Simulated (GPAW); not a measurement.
Two runs on KCl (Sylvite).

Symmetry: Fm-3m, No. 225, cubic system. Conventional cell: a = 6.293 Å, b = 6.293 Å, c = 6.293 Å, α = 90.00°, β = 90.00°, γ = 90.00°. K has 6 Cl at 3.15 Å nearest. Nearest to Cl lie 6 K at 3.15 Å. Farther neighbours and most contacts between anions are not listed.

```
K Cl
1.0
     0.00000    3.14647    3.14647
     3.14647    0.00000    3.14647
     3.14647    3.14647    0.00000
K Cl
1 1
Cartesian
  0.0000 0.0000 0.0000
  3.1465 3.1465 3.1465
```

The cell and positions come from the Crystallography Open Database and are kept as given unless a step says otherwise.

The first (GPAW, G0W0 on PBE, PAW, 4×4×4 mesh, 185 bands, screening to 120 eV, Godby-Needs plasmon pole) moved the gap on the mesh from 5.19 eV to 7.94 eV.

**Question.** What gap does the second give (GPAW, G0W0 on PBE, extrapolated in the cutoff, PAW, 4×4×4 mesh, screening to 200 eV, Godby-Needs plasmon pole)?

8.17 eV, that is +0.23 eV from the first. 

These stock PAW sets were not made for GW.

In the G0W0, extrapolated in the cutoff run levels were corrected at 1 k point alone, so a gap called «on the mesh» is the least over those, and an edge elsewhere would be missed.

Measured cost of this study's runs, whether or not they are used above (GPAW, PBE, KCl, 2 atoms, cutoff 450 eV), all on 4 MPI ranks of Arm Neoverse V1, shared host:

| run | k-mesh | bands | screening cutoff | frequencies | wall time |
| --- | --- | --- | --- | --- | --- |
| SCF | 6×6×6 | – | – | – | 7.2 s |
| states at fixed density | 4×4×4 | 410 | – | – | 11 s |
| G0W0 | 4×4×4 | 185 | 120 eV | plasmon pole | 41 s |
| G0W0 | 4×4×4 | – | 200 eV | plasmon pole | 5.2 min |

Each time is that of one step. Some steps read the files of earlier runs, which need not all be listed here.

[Paths, hosts, dates, memory and timing lines, banners, echoed tables and standing remarks are left out of the program output.]

[Logs are printed without paths, hosts, clocks, repeated set-up lines and the standing remarks that a program may print on its own settings, such as how far it seeks lower states.]

[Runs of the session that timed out or met a known fault of the program may be left out.]

[Hosts, paths, dates, database ids (printed as entryN), source tags and the programs' standing remarks are cut or masked in the printed files.]
